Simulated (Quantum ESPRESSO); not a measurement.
# Magnetic state of SrMn2As2 from several starts, part 2 of 2

Aim: find out which collinear order of SrMn2As2 costs least.

Quantum ESPRESSO 7.5; PBEsol; plane waves with GBRV 1.5 PBEsol potentials, no spin-orbit coupling.

So far, absolute magnetization (μB): step 2 (run 1 (ferro ++)) 6.45.

## Step 3: Run 2 (antiferro +−)

Input file pw.in:

```
&CONTROL
  calculation = 'scf'
  prefix = 'pwscf'
  outdir = './tmp'
  pseudo_dir = './pseudo'
  disk_io = 'nowf'
/
&SYSTEM
  ibrav = 0
  celldm(1) = 8
  nat = 5
  ntyp = 4
  ecutwfc = 40
  ecutrho = 280
  nbnd = 34
  occupations = 'smearing'
  smearing = 'fd'
  degauss = 0.00734986
  nspin = 2
  starting_magnetization(1) = 0
  starting_magnetization(2) = 0.2333
  starting_magnetization(3) = -0.2333
  starting_magnetization(4) = 0
/
&ELECTRONS
  conv_thr = 1d-08
  electron_maxstep = 150
  mixing_beta = 0.3
/
ATOMIC_SPECIES
Sr     87.6200 sr_pbesol_v1.uspp.F.UPF
Mn1    54.9380 mn_pbesol_v1.5.uspp.F.UPF
Mn2    54.9380 mn_pbesol_v1.5.uspp.F.UPF
As     74.9216 as_pbesol_v1.uspp.F.UPF
CELL_PARAMETERS alat
   0.9628886845732    0.0000000000000    0.0000000000000
  -0.4814443422984    0.8338860618582    0.0000000000000
   0.0000000000000    0.0000000000000    1.7365324055280
ATOMIC_POSITIONS crystal
Sr      0.0000000000    0.0000000000    0.0000000000
Mn1     0.6666666700    0.3333333300    0.3876830000
Mn2     0.3333333300    0.6666666700    0.6123170000
As      0.6666666700    0.3333333300    0.7179570000
As      0.3333333300    0.6666666700    0.2820430000
K_POINTS automatic
12 12 6 0 0 0
```

The run is started by

```bash
> OMP_NUM_THREADS=1 mpirun -n 4 pw.x -nk 4 -in pw.in > pw.out
```

Output:

```text
[banner, memory and clock lines left out]
Program PWSCF v.7.5 starts

     Message from routine setup:
     using ibrav=0 with symmetry is DISCOURAGED, use correct ibrav instead

     bravais-lattice index     =            0
     lattice parameter (alat)  =       8.0000  a.u.
     unit-cell volume          =     713.8972 (a.u.)^3
     number of atoms/cell      =            5
     number of atomic types    =            4
     number of electrons       =        50.00
     number of Kohn-Sham states=           34
     kinetic-energy cutoff     =      40.0000  Ry
     charge density cutoff     =     280.0000  Ry
     scf convergence threshold =      1.0E-08
     mixing beta               =       0.3000
     number of iterations used =            8  plain     mixing
     Exchange-correlation= SLA  PW   PSX  PSC
                           (   1   4  10   8   0   0   0)

     celldm(1)=   8.000000  celldm(2)=   0.000000  celldm(3)=   0.000000
     celldm(4)=   0.000000  celldm(5)=   0.000000  celldm(6)=   0.000000

     crystal axes: (cart. coord. in units of alat)
               a(1) = (   0.962889   0.000000   0.000000 )
               a(2) = (  -0.481444   0.833886   0.000000 )
               a(3) = (   0.000000   0.000000   1.736532 )

     reciprocal axes: (cart. coord. in units 2 pi/alat)
               b(1) = (  1.038542  0.599602 -0.000000 )
               b(2) = (  0.000000  1.199205  0.000000 )
               b(3) = (  0.000000 -0.000000  0.575860 )

     PseudoPot. # 1 for Sr read from file:
     sr_pbesol_v1.uspp.F.UPF
     Pseudo is Ultrasoft + core correction, Zval = 10.0

     PseudoPot. # 2 for Mn read from file:
     mn_pbesol_v1.5.uspp.F.UPF
     Pseudo is Ultrasoft + core correction, Zval = 15.0

     PseudoPot. # 3 for Mn read from file:
     mn_pbesol_v1.5.uspp.F.UPF
     Pseudo is Ultrasoft + core correction, Zval = 15.0

     PseudoPot. # 4 for As read from file:
     as_pbesol_v1.uspp.F.UPF
     Pseudo is Ultrasoft + core correction, Zval =  5.0

     atomic species   valence    mass     pseudopotential
     Sr               10.00    87.62000     Sr( 1.00)
     Mn1              15.00    54.93800     Mn( 1.00)
     Mn2              15.00    54.93800     Mn( 1.00)
     As                5.00    74.92160     As( 1.00)

     Starting magnetic structure
     atomic species   magnetization
     Sr              0.000
     Mn1             0.233
     Mn2            -0.233
     As              0.000

      6 Sym. Ops. (no inversion) found

   Cartesian axes

     site n.     atom                  positions (alat units)
         1        Sr     tau(   1) = (   0.0000000   0.0000000   0.0000000  )
         2        Mn1    tau(   2) = (   0.4814443   0.2779620   0.6732241  )
         3        Mn2    tau(   3) = (  -0.0000000   0.5559240   1.0633083  )
         4        As     tau(   4) = (   0.4814443   0.2779620   1.2467556  )
         5        As     tau(   5) = (  -0.0000000   0.5559240   0.4897768  )

     number of k points=   100  Fermi-Dirac smearing, width (Ry)=  0.0073

     Number of k-points >= 100: set verbosity='high' to print them.

     Dense  grid:    56575 G-vectors     FFT dimensions: (  45,  45,  75)

     Smooth grid:    24427 G-vectors     FFT dimensions: (  32,  32,  60)

     Check: negative core charge=   -0.000020
     Generating pointlists ...
     new r_m :   0.3056 (alat units)  2.4450 (a.u.) for type    1
     new r_m :   0.2366 (alat units)  1.8927 (a.u.) for type    2
     new r_m :   0.2366 (alat units)  1.8927 (a.u.) for type    3
     new r_m :   0.2366 (alat units)  1.8927 (a.u.) for type    4

     Initial potential from superposition of free atoms

     starting charge      48.9686, renormalised to      50.0000

     negative rho (up, down):  3.237E-02 3.237E-02
     Starting wfcs are   47 randomized atomic wfcs

     Self-consistent Calculation

     iteration #  1     ecut=    40.00 Ry     beta= 0.30
     Davidson diagonalization with overlap
     ethr =  1.00E-02,  avg # of iterations =  2.0

     negative rho (up, down):  3.213E-02 3.213E-02

     total energy              =    -572.08942112 Ry
     estimated scf accuracy    <       1.35568926 Ry

     total magnetization       =     0.00 Bohr mag/cell
     absolute magnetization    =     6.96 Bohr mag/cell

     iteration #  2     ecut=    40.00 Ry     beta= 0.30
     Davidson diagonalization with overlap
     ethr =  2.71E-03,  avg # of iterations =  2.1

     negative rho (up, down):  3.212E-02 3.212E-02

     total energy              =    -572.21627025 Ry
     estimated scf accuracy    <       0.78221786 Ry

     total magnetization       =     0.00 Bohr mag/cell
     absolute magnetization    =     6.59 Bohr mag/cell

     [... further iterations left out ...]

     iteration # 14     ecut=    40.00 Ry     beta= 0.30
     Davidson diagonalization with overlap
     ethr =  2.29E-09,  avg # of iterations =  2.1

     negative rho (up, down):  3.276E-02 3.276E-02

     total energy              =    -572.36976019 Ry
     estimated scf accuracy    <       0.00000013 Ry

     total magnetization       =    -0.00 Bohr mag/cell
     absolute magnetization    =     7.60 Bohr mag/cell

     iteration # 15     ecut=    40.00 Ry     beta= 0.30
     Davidson diagonalization with overlap
     ethr =  2.52E-10,  avg # of iterations =  2.0

     negative rho (up, down):  3.276E-02 3.276E-02

     Magnetic moment per site  (integrated on atomic sphere of radius R)
     atom   1 (R=0.306)  charge=  8.1389  magn=  0.0000
     atom   2 (R=0.237)  charge= 13.0724  magn=  3.2935
     atom   3 (R=0.237)  charge= 13.0724  magn= -3.2935
     atom   4 (R=0.237)  charge=  2.7231  magn=  0.0173
     atom   5 (R=0.237)  charge=  2.7231  magn= -0.0173

     End of self-consistent calculation

     Number of k-points >= 100: set verbosity='high' to print the bands.

     the Fermi energy is     9.7234 ev

!    total energy              =    -572.36976022 Ry
     estimated scf accuracy    <          6.8E-09 Ry
     smearing contrib. (-TS)   =      -0.00565555 Ry
     internal energy E=F+TS    =    -572.36410467 Ry

     The total energy is F=E-TS. E is the sum of the following terms:
     one-electron contribution =    -358.50140205 Ry
     hartree contribution      =     196.06657017 Ry
     xc contribution           =    -133.68610292 Ry
     ewald contribution        =    -276.24316987 Ry

     total magnetization       =    -0.00 Bohr mag/cell
     absolute magnetization    =     7.60 Bohr mag/cell

     convergence has been achieved in  15 iterations
```

Elapsed: 4.1 min, on 4 MPI ranks of Intel Xeon at 2.50GHz (Skylake/Cascade Lake), shared host; peak memory 0.88 GiB; 16 min of CPU time.

Spin moment in the atom's sphere by atom:

```csv
atom,spin moment in the atom's sphere (μB)
Sr1,0.00
Mn2,3.29
Mn3,-3.29
As4,0.02
As5,-0.02
```

Read from the output:

```yaml
smearing_term_ts: 0.07695 eV
magnetization: 0 μB
absolute_magnetization: 7.597 μB
final_state: antiferromagnetic
```

## Step 4: Run 3 (antiferro q=(0,0,1/2) +−−+)

The cell is doubled to 10 atoms to hold this order. The wavevector q is in fractions of the reciprocal vectors of the crystal's primitive cell, as the cells of these inputs are built from it; moments change sign between cells as cos(2π q·R).

Input file pw.in:

```
&CONTROL
  calculation = 'scf'
  prefix = 'pwscf'
  outdir = './tmp'
  pseudo_dir = './pseudo'
  disk_io = 'nowf'
/
&SYSTEM
  ibrav = 0
  celldm(1) = 8
  nat = 10
  ntyp = 4
  ecutwfc = 40
  ecutrho = 280
  nbnd = 64
  occupations = 'smearing'
  smearing = 'fd'
  degauss = 0.00734986
  nspin = 2
  starting_magnetization(1) = 0
  starting_magnetization(2) = 0.2333
  starting_magnetization(3) = -0.2333
  starting_magnetization(4) = 0
/
&ELECTRONS
  conv_thr = 2d-08
  electron_maxstep = 150
  mixing_beta = 0.3
/
ATOMIC_SPECIES
Sr     87.6200 sr_pbesol_v1.uspp.F.UPF
Mn1    54.9380 mn_pbesol_v1.5.uspp.F.UPF
Mn2    54.9380 mn_pbesol_v1.5.uspp.F.UPF
As     74.9216 as_pbesol_v1.uspp.F.UPF
CELL_PARAMETERS alat
   0.9628886845732    0.0000000000000    0.0000000000000
  -0.4814443422984    0.8338860618582    0.0000000000000
   0.0000000000000    0.0000000000000    3.4730648110561
ATOMIC_POSITIONS crystal
Sr      0.0000000000    0.0000000000    0.0000000000
Sr      0.0000000000    0.0000000000    0.5000000000
Mn1     0.6666666700    0.3333333300    0.1938415000
Mn2     0.6666666700    0.3333333300    0.6938415000
Mn2     0.3333333300    0.6666666700    0.3061585000
Mn1     0.3333333300    0.6666666700    0.8061585000
As      0.6666666700    0.3333333300    0.3589785000
As      0.6666666700    0.3333333300    0.8589785000
As      0.3333333300    0.6666666700    0.1410215000
As      0.3333333300    0.6666666700    0.6410215000
K_POINTS automatic
12 12 3 0 0 0
```

Output:

```text
     [... lines left out ...]
Program PWSCF v.7.5 starts
     [... lines left out ...]
     number of atoms/cell      =           10
     [... lines left out ...]
     number of electrons       =       100.00
     number of Kohn-Sham states=           64
     kinetic-energy cutoff     =      40.0000  Ry
     charge density cutoff     =     280.0000  Ry
     scf convergence threshold =      2.0E-08
     [... lines left out ...]
     12 Sym. Ops., with inversion, found
     [... lines left out ...]
     number of k points=    50  Fermi-Dirac smearing, width (Ry)=  0.0073
     [... lines left out ...]
     iteration # 17     ecut=    40.00 Ry     beta= 0.30
     [... lines left out ...]
     Magnetic moment per site  (integrated on atomic sphere of radius R)
     atom   1 (R=0.306)  charge=  8.1395  magn=  0.0037
     atom   2 (R=0.306)  charge=  8.1395  magn= -0.0037
     atom   3 (R=0.237)  charge= 13.0721  magn=  3.3007
     atom   4 (R=0.237)  charge= 13.0721  magn= -3.3007
     atom   5 (R=0.237)  charge= 13.0721  magn= -3.3007
     atom   6 (R=0.237)  charge= 13.0721  magn=  3.3007
     atom   7 (R=0.237)  charge=  2.7236  magn=  0.0166
     atom   8 (R=0.237)  charge=  2.7236  magn= -0.0166
     atom   9 (R=0.237)  charge=  2.7236  magn= -0.0166
     atom  10 (R=0.237)  charge=  2.7236  magn=  0.0166
     [... lines left out ...]
     the Fermi energy is     9.6877 ev
!    total energy              =   -1144.73679234 Ry
     estimated scf accuracy    <          3.9E-09 Ry
     smearing contrib. (-TS)   =      -0.01096836 Ry
     [... lines left out ...]
     total magnetization       =    -0.00 Bohr mag/cell
     absolute magnetization    =    15.19 Bohr mag/cell
     convergence has been achieved in  17 iterations
```

Run time: 12 min. Hardware: 4 MPI ranks; peak memory 1.5 GiB.

Spin moment in the atom's sphere by atom:

```
atom  spin moment in the atom's sphere (μB)
 Sr1                                   0.00
 Sr2                                   0.00
 Mn3                                   3.30
 Mn4                                  -3.30
 Mn5                                  -3.30
 Mn6                                   3.30
 As7                                   0.02
 As8                                  -0.02
 As9                                  -0.02
As10                                   0.02
```

Read from the output:

- smearing term TS: 0.1492 eV
- magnetization: 0 μB
- absolute magnetization: 15.19 μB
- final state: antiferromagnetic

## Step 5: The states side by side

An order is kept where moments of 0.15 μB or more survive with the typed signs; meshes match where a doubled cell samples the same k points as the first cell.

Orders:

```csv
start,final state,typed order kept,energy over the lowest (meV a seeded atom),largest site moment (μB),net moment (μB a cell of the first run),mesh matched,CPU time (s)
ferro ++,ferromagnetic,yes,255.5,2.779,5.879,yes,1067
antiferro +-,antiferromagnetic,yes,0,3.293,0,yes,988
"antiferro q=(0,0,1/2) +--+",antiferromagnetic,yes,9.279,3.301,0,yes,2923
```

## Step 6: What came out

| Quantity | Value |
| --- | --- |
| lowest state found | antiferromagnetic (from antiferro +-) |
| largest site moment | 3.29 μB |
| next state with moments | antiferromagnetic, 9.28 meV a seeded atom higher |

What this shows: This is the lowest of 3 collinear or spinless starts, no proof of the ground state. A computed site moment is spin alone and hangs on the region that is counted: the program's spheres do not touch and miss the tail of the moment. Measured moments hold any orbital part as well, and belong to the order of the sample, which need not be the order of this run. Energies are free energies at an electronic temperature of 1160 K, which lowers moments and differences where the moments are itinerant.

Computed beside measured:

```
        quantity  measured  in the sphere
moment (Mn) (μB)       3.6  3.29 (-8.5 %)
```

Measured values from arxiv:2112.00836 (2021).

How well it matches: The moment is off by -8.5 %. No cell relaxation is part of this session.

[Logs and program files are shortened in this print: banners, set-up blocks, solver, clock and traceback lines can be left out without a mark of their own.]

[Logs are printed without paths, hosts, clocks, repeated set-up lines and the standing remarks that a program may print on its own settings, such as how far it seeks lower states.]

[Hosts, paths, dates, database ids (printed as entryN), source tags and the programs' standing remarks are cut or masked in the printed files.]

[Where a cell is said to come from a database of computed structures, the database is the Materials Project.]
